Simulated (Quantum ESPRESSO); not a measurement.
## NaF (Villiaumite): pressure against volume, fitted and tested on a withheld row

System: NaF (Villiaumite), 1 Na and 1 F in the cell, space group Fm-3m. From the study “NaF (Villiaumite): the optical phonon under strain”.

Method: DFT LDA, scalar-relativistic, plane waves, GBRV ultrasoft pseudopotentials (Quantum ESPRESSO 7.5). Settings shared by all rows: cutoff 55 Ry, 8×8×8 k-mesh, fixed occupations, SCF threshold 1.00e-12 Ry.

Each row is one run; the cell is scaled evenly and the fractional positions agree within 0.0002.

The table, with one value held back (times on 4 MPI ranks of Arm Neoverse V1, shared host):

| volume (Å³/atom) | pressure (GPa) | time |
| --- | --- | --- |
| 10.871 | 4.452 | 2.8 s |
| 11.218 | ? | 2.9 s |
| 11.565 | 0.043 | 3 s |
| 11.912 | -1.651 | 3 s |
| 12.259 | -3.076 | 3 s |

**Question.** Choose a law, fit it, and give the withheld pressure (volume = 11.218 Å³/atom).

**Law.** The bulk modulus is B = −dP/d ln V, and it changes with volume, so the pressure is fitted as a parabola in u = ln(V/11.565). In symbols, P = c0 + c1 u + c2 u², with pressure in GPa.

**Fit.** Least squares on 4 rows gives c0 = 0.048781, c1 = -62.0884 and c2 = 146.225.

| volume (Å³/atom) | u | computed | fit | computed − fit |
| --- | --- | --- | --- | --- |
| 10.871 | -0.061885 | 4.452 | 4.4511 | 0.0009 |
| 11.565 | 0 | 0.043 | 0.0488 | -0.0058 |
| 11.912 | 0.029563 | -1.651 | -1.6589 | 0.0079 |
| 12.259 | 0.058277 | -3.076 | -3.0729 | -0.0031 |

At V = 11.565, where u = 0, the slope gives B = −dP/d ln V = 62.1 GPa. The fit crosses zero pressure at u = 7.9e-4, V = 11.57 Å³/atom.

**Prediction.** At volume = 11.218 Å³/atom, u = -0.030464, so the law predicts 2.0759 GPa. The computed value is 2.056 GPa, 0.0199 below the prediction (1.0 % of it). The row lies between fitted rows, so this is an interpolation.

[Hosts, paths, dates, database ids (printed as entryN), source tags and the programs' standing remarks are cut or masked in the printed files.]
